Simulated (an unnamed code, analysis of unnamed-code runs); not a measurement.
## Vacancy formation of the monovacancy in Pd (PBE)

Aim: the vacancy formation of the monovacancy in Pd, to be set beside the measurement. Set-up: PBE, 64-site cell, PBE lattice, 420 eV, k: 3x3x3 Gamma-centred, smearing 0.3 eV. The model is a cell of 64 host atoms with 1 Pd taken out. The formation energy is the energy of the cell with the vacancy less that of the same number of atoms in the perfect cell. This set-up takes another sampling or smearing than the usual one for this cell.

What was measured. Vacancy formation energy: 1.7 eV (quoted in “Nonuniversal structure of point defects in face-centered cubic metals”, 2021, Pui-Wai Ma and S. L. Dudarev, quoting earlier work (1991)). Vacancy formation energy: 1.85 eV (quoted in “Nonuniversal structure of point defects in face-centered cubic metals”, 2021, Pui-Wai Ma and S. L. Dudarev, quoting earlier work (1991)).

Main program and level: unnamed code; plane-wave PAW DFT, PBE; relaxation of all atoms of a defect supercell.

### 1. The structure

The cell holds 63 atoms: 63 Pd. Its edges and angles: a = 11.151 Å, b = 11.151 Å, c = 11.151 Å, α = 60.0°, β = 60.0°, γ = 60.0°. It derives from Pd (space group Fm-3m). Nearest the centre at fractional (0.500, 0.500, 0.500): Pd31 at 2.79 Å, Pd28 at 2.79 Å, Pd27 at 2.79 Å, Pd45 at 2.79 Å, Pd42 at 2.79 Å, Pd43 at 2.79 Å, Pd40 at 2.79 Å, Pd58 at 2.79 Å.

The host's primitive cell comes from a first run (plane-wave PAW DFT, PBE; relaxation of the host's cell and atoms): vectors of 2.788, 2.788 and 2.788 Å. That is 15.32 Å³ an atom, 3.9 % over the diffraction cell's volume. The supercell is built on it.

### 2. Relaxation, charge 0

Every later number rests on the structure around the defect, so the atoms are relaxed at the host's lattice first.

The input, relax/input.yaml:

```yaml
relax:
  f_tol: 0.02
  max_steps: 80
  escape_saddle: false
crystal:
  lattice:
    - [0.0, 7.885037, 7.885037]
    - [7.885037, 0.0, 7.885037]
    - [7.885037, 7.885037, 0.0]
  atoms:
    - { symbol: Pd, position: [0.0, 0.0, 0.0] }
    - { symbol: Pd, position: [0.0, 0.0, 0.25] }
    - { symbol: Pd, position: [0.0, 0.0, 0.5] }
    - { symbol: Pd, position: [0.0, 0.0, 0.75] }
    - { symbol: Pd, position: [0.0, 0.25, 0.0] }
    - { symbol: Pd, position: [0.0, 0.25, 0.25] }
    - { symbol: Pd, position: [0.0, 0.25, 0.5] }
    - { symbol: Pd, position: [0.0, 0.25, 0.75] }
    - { symbol: Pd, position: [0.0, 0.5, 0.0] }
    - { symbol: Pd, position: [0.0, 0.5, 0.25] }
    - { symbol: Pd, position: [0.0, 0.5, 0.5] }
    - { symbol: Pd, position: [0.0, 0.5, 0.75] }
    - { symbol: Pd, position: [0.0, 0.75, 0.0] }
    - { symbol: Pd, position: [0.0, 0.75, 0.25] }
    - { symbol: Pd, position: [0.0, 0.75, 0.5] }
    - { symbol: Pd, position: [0.0, 0.75, 0.75] }
    - { symbol: Pd, position: [0.25, 0.0, 0.0] }
    - { symbol: Pd, position: [0.25, 0.0, 0.25] }
    - { symbol: Pd, position: [0.25, 0.0, 0.5] }
    - { symbol: Pd, position: [0.25, 0.0, 0.75] }
    - { symbol: Pd, position: [0.25, 0.25, 0.0] }
    - { symbol: Pd, position: [0.25, 0.25, 0.25] }
    - { symbol: Pd, position: [0.25, 0.25, 0.5] }
    - { symbol: Pd, position: [0.25, 0.25, 0.75] }
    - { symbol: Pd, position: [0.25, 0.5, 0.0] }
    - { symbol: Pd, position: [0.25, 0.5, 0.25] }
    - { symbol: Pd, position: [0.25, 0.5, 0.5] }
    - { symbol: Pd, position: [0.25, 0.5, 0.75] }
    - { symbol: Pd, position: [0.25, 0.75, 0.0] }
    - { symbol: Pd, position: [0.25, 0.75, 0.25] }
    - { symbol: Pd, position: [0.25, 0.75, 0.5] }
    - { symbol: Pd, position: [0.25, 0.75, 0.75] }
    - { symbol: Pd, position: [0.5, 0.0, 0.0] }
    - { symbol: Pd, position: [0.5, 0.0, 0.25] }
    - { symbol: Pd, position: [0.5, 0.0, 0.5] }
    - { symbol: Pd, position: [0.5, 0.0, 0.75] }
    - { symbol: Pd, position: [0.5, 0.25, 0.0] }
    - { symbol: Pd, position: [0.5, 0.25, 0.25] }
    - { symbol: Pd, position: [0.5, 0.25, 0.5] }
    - { symbol: Pd, position: [0.5, 0.25, 0.75] }
    - { symbol: Pd, position: [0.5, 0.5, 0.0] }
    - { symbol: Pd, position: [0.5, 0.5, 0.25] }
    - { symbol: Pd, position: [0.5, 0.5, 0.75] }
    - { symbol: Pd, position: [0.5, 0.75, 0.0] }
    - { symbol: Pd, position: [0.5, 0.75, 0.25] }
    - { symbol: Pd, position: [0.5, 0.75, 0.5] }
    - { symbol: Pd, position: [0.5, 0.75, 0.75] }
    - { symbol: Pd, position: [0.75, 0.0, 0.0] }
    - { symbol: Pd, position: [0.75, 0.0, 0.25] }
    - { symbol: Pd, position: [0.75, 0.0, 0.5] }
    - { symbol: Pd, position: [0.75, 0.0, 0.75] }
    - { symbol: Pd, position: [0.75, 0.25, 0.0] }
    - { symbol: Pd, position: [0.75, 0.25, 0.25] }
    - { symbol: Pd, position: [0.75, 0.25, 0.5] }
    - { symbol: Pd, position: [0.75, 0.25, 0.75] }
    - { symbol: Pd, position: [0.75, 0.5, 0.0] }
    - { symbol: Pd, position: [0.75, 0.5, 0.25] }
    - { symbol: Pd, position: [0.75, 0.5, 0.5] }
    - { symbol: Pd, position: [0.75, 0.5, 0.75] }
    - { symbol: Pd, position: [0.75, 0.75, 0.0] }
    - { symbol: Pd, position: [0.75, 0.75, 0.25] }
    - { symbol: Pd, position: [0.75, 0.75, 0.5] }
    - { symbol: Pd, position: [0.75, 0.75, 0.75] }
basis:
  ecutwfc: 420
  xc_grid: 2
hamiltonian:
  xc: pbe
kpoints:
  mp_grid: { grid: [3, 3, 3] }
scf:
  occupations: { method: methfessel_paxton, width: 0.3 }
  max_iter: 120
output:
  forces: true
checkpoint:
  write: "../relax.run"
  compress: false
  write_wavefunctions: true
  write_every: 100000
```

Run with:

```
dft run input.yaml --threads 4 --pin off --max-ram 14131MiB --backend cpu --events-out ev --progress --plain --runs-dir out
```

Numbers of over 12 decimals in the logs are rounded to 6 here.

Log:

```text
[... repeated set-up lines and file paths are left out, and long positions are rounded to six places ...]
band count auto-derived: 682 (N_el = 1134.0; filled up to band 567; 681 by the electrons, moments and atoms)
Engine: dft, aarch64-unknown-linux-gnu
Pseudopotentials: kind: paw
Pseudopotential: Pd, paw, valence charge 18, recommended cutoff 420 eV (normal), Pd.paw
Functional definition: PBE
  parameter kappa = 0.804
  parameter beta = 0.066725
  exchange = pbe_x(kappa = kappa, mu = beta*pi^2/3)
  correlation = pbe_c(beta = beta)
Crystal: 63 atoms, lattice volume = 980.486 Å³
Basis set: ecut = 420 eV, 19195 PW (Γ), exchange–correlation on 150×150×150 points (8 copies of the dense FFT grid, shifted against one another)
Bands: 682, of which v1, the nominal top of the filled ones, is band 567 counted from 1 (566 counted from 0)
Symmetry: 48 space group operations
Space group: Fm-3m (ITA 225), of the structure as read, at distance tolerance 9.9e-5 Å
k-points: 4 of 27
Non-local potential: Pd, projectors of the file, l = 0: 2, l = 1: 2, l = 2: 2, l = 3: 1
PAW form: soft (Blöchl's): semilocal exchange-correlation on the pseudo side does not see the compensation charge
PAW one-centre angular grid: Pd, 590 points (default); XC on 64 Gauss nodes
Initial density: superposition of atomic densities (neutral atoms: chi_scale 0, normalization atom), corrected by the library's trained network
Initial wavefunctions: pseudopotential atomic-orbital guess
Functional: x = pbe(κ = 0.804, μ = 0.219515), c = pbe(β = 0.066725)
SCF iter   1: F=—  HF=-439288.613660 eV  |F-HF|=—  |Δ(HF+E_count)|=         —  Δρ=4.85e-3  dr2=1.22e-1  ethr=1.77e-3  ⟨swp⟩=5.0  Hψ=9340  notcnv=0  defer=4
preconditioner: auto → Kerker (q_TF=auto, 2.795 Å⁻¹)  [metal: Δε(μ)=0.003 eV  Ē_g=8.291 eV  σ=0.300 eV  W_gap=0.01  n_scr=338 (ndim 8)  ℏωp=29.8 eV  f_vac=0.007  D(μ)=152.99/eV (n_scr^D=2444)]
SCF iter   2: F=—  HF=-439288.620157 eV  |F-HF|=—  |Δ(HF+E_count)|=   6.50e-3  S|Δr|=    0.00e0  Δρ=2.49e-3  dr2=3.55e-2  ethr=1.08e-5  ⟨swp⟩=2.0  Hψ=3145  notcnv=0  defer=2
SCF iter   3: F=—  HF=-439288.624769 eV  |F-HF|=—  |Δ(HF+E_count)|=   4.61e-3  S|Δr|=    0.00e0  Δρ=2.97e-4  dr2=3.22e-3  ethr=3.13e-6  ⟨swp⟩=2.0  Hψ=3032  notcnv=0  defer=2
SCF iter   4: F=—  HF=-439288.627001 eV  |F-HF|=—  |Δ(HF+E_count)|=   2.23e-3  S|Δr|=    0.00e0  Δρ=1.22e-4  dr2=5.49e-4  ethr=2.84e-7  ⟨swp⟩=2.0  Hψ=3328  notcnv=0  defer=2
SCF iter   5: F=—  HF=-439288.627033 eV  |F-HF|=—  |Δ(HF+E_count)|=   3.25e-5  S|Δr|=    0.00e0  Δρ=4.53e-5  dr2=7.29e-5  ethr=4.84e-8  ⟨swp⟩=2.0  Hψ=3636  notcnv=0  defer=2
SCF iter   6: F=—  HF=-439288.627041 eV  |F-HF|=—  |Δ(HF+E_count)|=   7.49e-6  S|Δr|=    0.00e0  Δρ=2.82e-5  dr2=1.96e-5  ethr=6.43e-9  ⟨swp⟩=2.0  Hψ=3565  notcnv=0  defer=2
SCF iter   7: F=-439288.627040 eV  HF=-439288.627042 eV  |F-HF|=1.44e-6  |Δ(HF+E_count)|=   1.06e-6  S|Δr|=    0.00e0  Δρ=1.09e-5  dr2=3.33e-6  ethr=8.82e-10  ⟨swp⟩=3.0  Hψ=6258  notcnv=0
SCF 1 converged in 7 iterations: F = -439288.627040 eV  dr2 = 3.33e-6
  greatest PAW one-centre occupation: 0.999 electrons in one spin orbital (limit 2), on the Pd atom at site 10 (counted from 0), in its partial waves of l = 0
relax step   1: F+E_penalty+E_count = -439288.62704027 eV  Δ(F+E_penalty+E_count) = +0.000e0 eV  max|allowed force component| = 2.443e-1 eV/Å  Δτ_max = 0.0000 Å  (7 SCF iters, dr2 threshold 1.00e-5 eV, accepted)
[... the SCF cycles and remarks between the steps are left out from here to the last step ...]
relax step   2: F+E_penalty+E_count = -439288.73679357 eV  Δ(F+E_penalty+E_count) = -1.098e-1 eV  max|allowed force component| = 1.013e-1 eV/Å  Δτ_max = 0.0625 Å  (7 SCF iters, dr2 threshold 3.73e-6 eV, accepted)
relax step   3: F+E_penalty+E_count = -439288.74554882 eV  Δ(F+E_penalty+E_count) = -8.755e-3 eV  max|allowed force component| = 3.447e-3 eV/Å  Δτ_max = 0.0114 Å  (7 SCF iters, dr2 threshold 6.41e-7 eV, accepted)
iter 1 solved again at ethr=2.62e-12 eV; its pass at ethr=3.10e-3 eV (dr2=2.97e-8 eV) is discarded
SCF iter   1: F=—  HF=-439288.745554 eV  |F-HF|=—  |Δ(HF+E_count)|=         —  Δρ=1.23e-6  dr2=2.95e-8  ethr=2.62e-12  ⟨swp⟩=1.0  Hψ=7545  notcnv=0  defer=279
SCF iter   2: F=-439288.745549 eV  HF=-439288.745549 eV  |F-HF|=9.55e-9  |Δ(HF+E_count)|=   5.38e-6  S|Δr|=    0.00e0  Δρ=7.00e-7  dr2=1.34e-8  ethr=2.60e-12  ⟨swp⟩=2.0  Hψ=5041  notcnv=0
SCF 4 converged in 2 iterations: F = -439288.745549 eV  dr2 = 1.34e-8
relax step   4: F+E_penalty+E_count = -439288.74554883 eV  Δ(F+E_penalty+E_count) = -1.234e-8 eV  max|allowed force component| = 3.433e-3 eV/Å  Δτ_max = 0.0000 Å  (2 SCF iters, accepted)
NSCF: frozen V_eff on 4 k-points
the band table was solved once a step of the walk had ended and its energy, with any forces and stress, was formed, with the checks that follow a solve (8321 applications of the Hamiltonian). They found nothing against the state; [...]
SCF converged after 2 iterations
Stability not checked: this state was not tested for a lower state beside it, because cold or Methfessel-Paxton smearing, or corrected tetrahedra, fill the levels in a way that the test cannot read (fill_not_monotonic; see scf.lower_state_search)
Free energy (F): -439288.745549 eV
Harris-Foulkes:  -439288.745549 eV  (|F-HF|=9.55e-9)
Internal energy: -439287.737273 eV  (E = F + TS)
E sigma→0 (E₀):  -439288.493480 eV
Entropy (-TS):   -1.008276 eV (-16.004 meV/atom)
Fermi energy:    18.416469 eV
Step filling:    the computed levels leave a gap of 0.0018 eV = 0.0 smearing widths at the electron count; [...]
--- Per-component energies (eV) ---
  E_band       = -9992.302175
  E_kinetic    = 32315.882690
  E_local      = -116494.413376  (includes V_loc(G=0)·N_el)
  E_nonlocal   = 13682.036579
  E_hartree    = 47279.884722
  E_xc         = -10609.048860
  E_vxc        = -13308.358682  (∫ρ·V_xc dr)
  E_paw        = -236260.638468  (= ΣΔE_a)
  E_vpaw       = -20747.236227  (= ΣTr[D̂ρ^β])
  E_aug_tail   = 0.012493  (compensation charges beyond the density's cutoff)
  E_ewald      = -169201.453051
  E_smearing   = -1.008276  (= −TS)
  E_closure    = 0.000000  (closes the sum)
  Σ components = -439288.745549   (vs F -439288.745549, Δ=0.00e0)
--- Forces (eV/Å), atoms counted from 1 ---
  atom   1  Pd     0.00000000     0.00000000     0.00000000
  atom   2  Pd     0.00318067     0.00318067    -0.00000000
  [... 24 atoms left out ...]
  atom  27  Pd     0.00000000     0.00038680     0.00038680
  atom  28  Pd    -0.00038680     0.00000000     0.00038680
  [... 2 atoms left out ...]
  atom  31  Pd    -0.00038680     0.00038680    -0.00000000
  [... 7 atoms left out ...]
  atom  39  Pd     0.00038680    -0.00000000     0.00038680
  atom  40  Pd    -0.00000000    -0.00038680     0.00038680
  [... 1 atom left out ...]
  atom  42  Pd     0.00038680     0.00038680     0.00000000
  atom  43  Pd    -0.00038680    -0.00038680    -0.00000000
  [... 1 atom left out ...]
  atom  45  Pd     0.00000000     0.00038680    -0.00038680
  [... 8 atoms left out ...]
  atom  54  Pd     0.00038680    -0.00038680    -0.00000000
  [... 2 atoms left out ...]
  atom  57  Pd     0.00038680    -0.00000000    -0.00038680
  [... 6 atoms left out ...]
  max |Σ_I F_I| component: 1.70e-18 eV/Å
--- Band table (eV) ---
  k-point 0: bands = ["-65.5807", "-65.5667", "-65.5667", "-65.5667", [... 674 left out ...] "29.7995", "29.7995", "30.6572", "30.6572"]
  k-point 1: bands = ["-65.5789", "-65.5701", "-65.5663", "-65.5663", [... 674 left out ...] "29.6573", "29.6762", "29.7123", "30.3648"]
  [... further k-points left out ...]
--- Relaxed structure (4 steps of the walk, 4 accepted, 0 SCFs on fresh bases) ---
  F+E_penalty+E_count = -439288.74554883 eV   max|allowed force component| = 3.433e-3 eV/Å
  atoms:
    - { symbol: Pd, position: [0, 0, 0] }
    - { symbol: Pd, position: [0, 0, 0.250165] }
    [... 24 atoms left out ...]
    - { symbol: Pd, position: [0.254650, 0.5, 0.5] }
    - { symbol: Pd, position: [0.254650, 0.5, 0.745350] }
    [... 2 atoms left out ...]
    - { symbol: Pd, position: [0.254650, 0.745350, 0.5] }
    [... 7 atoms left out ...]
    - { symbol: Pd, position: [0.5, 0.254650, 0.5] }
    - { symbol: Pd, position: [0.5, 0.254650, 0.745350] }
    [... 1 atom left out ...]
    - { symbol: Pd, position: [0.5, 0.5, 0.254650] }
    - { symbol: Pd, position: [0.5, 0.5, 0.745350] }
    [... 1 atom left out ...]
    - { symbol: Pd, position: [0.5, 0.745350, 0.254650] }
    [... 8 atoms left out ...]
    - { symbol: Pd, position: [0.745350, 0.254650, 0.5] }
    [... 2 atoms left out ...]
    - { symbol: Pd, position: [0.745350, 0.5, 0.254650] }
    [... 6 atoms left out ...]
```

Elapsed: 7.1 min, on 4 threads of Arm Neoverse N1, shared host; peak memory 11 GiB; 28 min of CPU time.

Step by step:

```tsv
step	energy less that of the first step (eV)	largest force component (eV/Å)
1	0.0000	0.2443
2	-0.1098	0.1013
3	-0.1185	0.0034
4	-0.1185	0.0034
```

Forces are held to the 48 operations that the run works with; a distortion that breaks them can't arise in this run.

The atoms that moved most (Å):

```tsv
atom	dx	dy	dz	length
Pd28	-0.037	0.000	0.037	0.052
Pd58	0.000	-0.037	-0.037	0.052
Pd46	-0.037	0.000	-0.037	0.052
Pd40	0.000	-0.037	0.037	0.052
Pd42	0.037	0.037	0.000	0.052
Pd27	0.000	0.037	0.037	0.052
Pd31	-0.037	0.037	0.000	0.052
Pd43	-0.037	-0.037	0.000	0.052
```

The atoms nearest to the centre after the run:

```tsv
atom	distance (Å)
Pd28	2.736
Pd58	2.736
Pd46	2.736
Pd40	2.736
Pd42	2.736
Pd27	2.736
Pd31	2.736
Pd43	2.736
Pd39	2.736
Pd54	2.736
Pd45	2.736
Pd57	2.736
```

Read from the output:

| Item | Value |
| --- | --- |
| free energy | -439288.7455 eV |
| smearing term TS | 1.008 eV |

The relaxation ends 1.9 meV an atom lower, with a largest force component of 0.0034 eV/Å.

### 3. Defect-free supercell

The perfect cell is run with the same cutoff and k-points as the defect cell, so that sampling errors largely cancel in the difference.

This step: plane-wave PAW DFT, PBE; single point of the defect-free supercell.

System of this step: The cell holds 64 atoms: 64 Pd. Its edges and angles: a = 11.151 Å, b = 11.151 Å, c = 11.151 Å, α = 60.0°, β = 60.0°, γ = 60.0°.

The input, host/input.yaml:

```yaml
crystal:
  lattice:
    - [0.0, 7.8850370006, 7.8850370006]
    - [7.8850370006, 0.0, 7.8850370006]
    - [7.8850370006, 7.8850370006, 0.0]
  atoms:
    - { symbol: Pd, position: [0.0, 0.0, 0.0] }
    - { symbol: Pd, position: [0.0, 0.0, 0.25] }
    - { symbol: Pd, position: [0.0, 0.0, 0.5] }
    - { symbol: Pd, position: [0.0, 0.0, 0.75] }
    - { symbol: Pd, position: [0.0, 0.25, 0.0] }
    - { symbol: Pd, position: [0.0, 0.25, 0.25] }
    - { symbol: Pd, position: [0.0, 0.25, 0.5] }
    - { symbol: Pd, position: [0.0, 0.25, 0.75] }
[... 50 atom lines left out ...]
    - { symbol: Pd, position: [0.75, 0.5, 0.5] }
    - { symbol: Pd, position: [0.75, 0.5, 0.75] }
    - { symbol: Pd, position: [0.75, 0.75, 0.0] }
    - { symbol: Pd, position: [0.75, 0.75, 0.25] }
    - { symbol: Pd, position: [0.75, 0.75, 0.5] }
    - { symbol: Pd, position: [0.75, 0.75, 0.75] }
basis:
  ecutwfc: 420
  xc_grid: 2
hamiltonian:
  xc: pbe
kpoints:
  mp_grid: { grid: [3, 3, 3] }
scf:
  occupations: { method: methfessel_paxton, width: 0.3 }
  max_iter: 120
output:
  forces: true
```

Log:

```text
[...]
Crystal: 64 atoms, lattice volume = 980.486 Å³
Basis set: ecut = 420 eV, 19195 PW (Γ), exchange–correlation on 150×150×150 points (8 copies of the dense FFT grid, shifted against one another)
Bands: 641, of which v1, the nominal top of the filled ones, is band 576 counted from 1 (575 counted from 0)
Symmetry: 3072 space group operations
[...]
k-points: 4 of 27
[...]
SCF iter   1: F=—  HF=-446262.843771 eV  |F-HF|=—  |Δ(HF+E_count)|=         —  Δρ=4.44e-3  dr2=4.59e-2  ethr=1.77e-3  ⟨swp⟩=5.0  Hψ=8549  notcnv=0
[...]
SCF iter   5: F=-446262.860567 eV  HF=-446262.860566 eV  |F-HF|=3.74e-7  |Δ(HF+E_count)|=   8.06e-6  S|Δr|=    0.00e0  Δρ=1.23e-5  dr2=8.93e-7  ethr=8.51e-11  ⟨swp⟩=3.0  Hψ=8749  notcnv=0
SCF 1 converged in 5 iterations: F = -446262.860567 eV  dr2 = 8.93e-7
[...]
SCF converged after 5 iterations
[...]
Free energy (F): -446262.860567 eV
[...]
Internal energy: -446261.835724 eV  (E = F + TS)
E sigma→0 (E₀):  -446262.604356 eV
Entropy (-TS):   -1.024843 eV (-16.013 meV/atom)
Fermi energy:    18.801710 eV
[...]
```

Wall time 79 s (4 threads); peak memory 8.4 GiB; 5.1 min of CPU time.

The column dr2 measures how far the density is from self-consistency, as an energy; F and HF (Harris–Foulkes) agree once it is small.

This step gave:

```
free energy      : -446262.8606 eV
smearing term TS : 1.025 eV
```

### 4. Outcome

```json
{
 "energy gained by relaxing the atoms": "0.12 eV",
 "vacancy formation energy at fixed volume, 0 K": "1.26 eV",
 "time of the whole chain": "8.5 min on 4 threads"
}
```

What this shows: Vacancy formation energy: computed 1.26 eV, measured 1.7 eV and 1.85 eV; 0.44 eV below the nearest measurement. The calculation is for 0 K; measured enthalpies come from near the melting point and hold vibrational and anharmonic parts. Semilocal functionals misjudge the energy of a vacancy's internal surface; LDA and PBEsol usually give larger values than PBE.

[Logs are printed without paths, hosts, clocks, repeated set-up lines and the standing remarks that a program may print on its own settings, such as how far it seeks lower states.]

[Hosts, paths, dates, database ids (printed as entryN), source tags and the programs' standing remarks are cut or masked in the printed files.]

[For some hosts the program warned that the k-mesh of the response run may be too coarse for force constants and the static dielectric constant; such warnings are not shown here.]
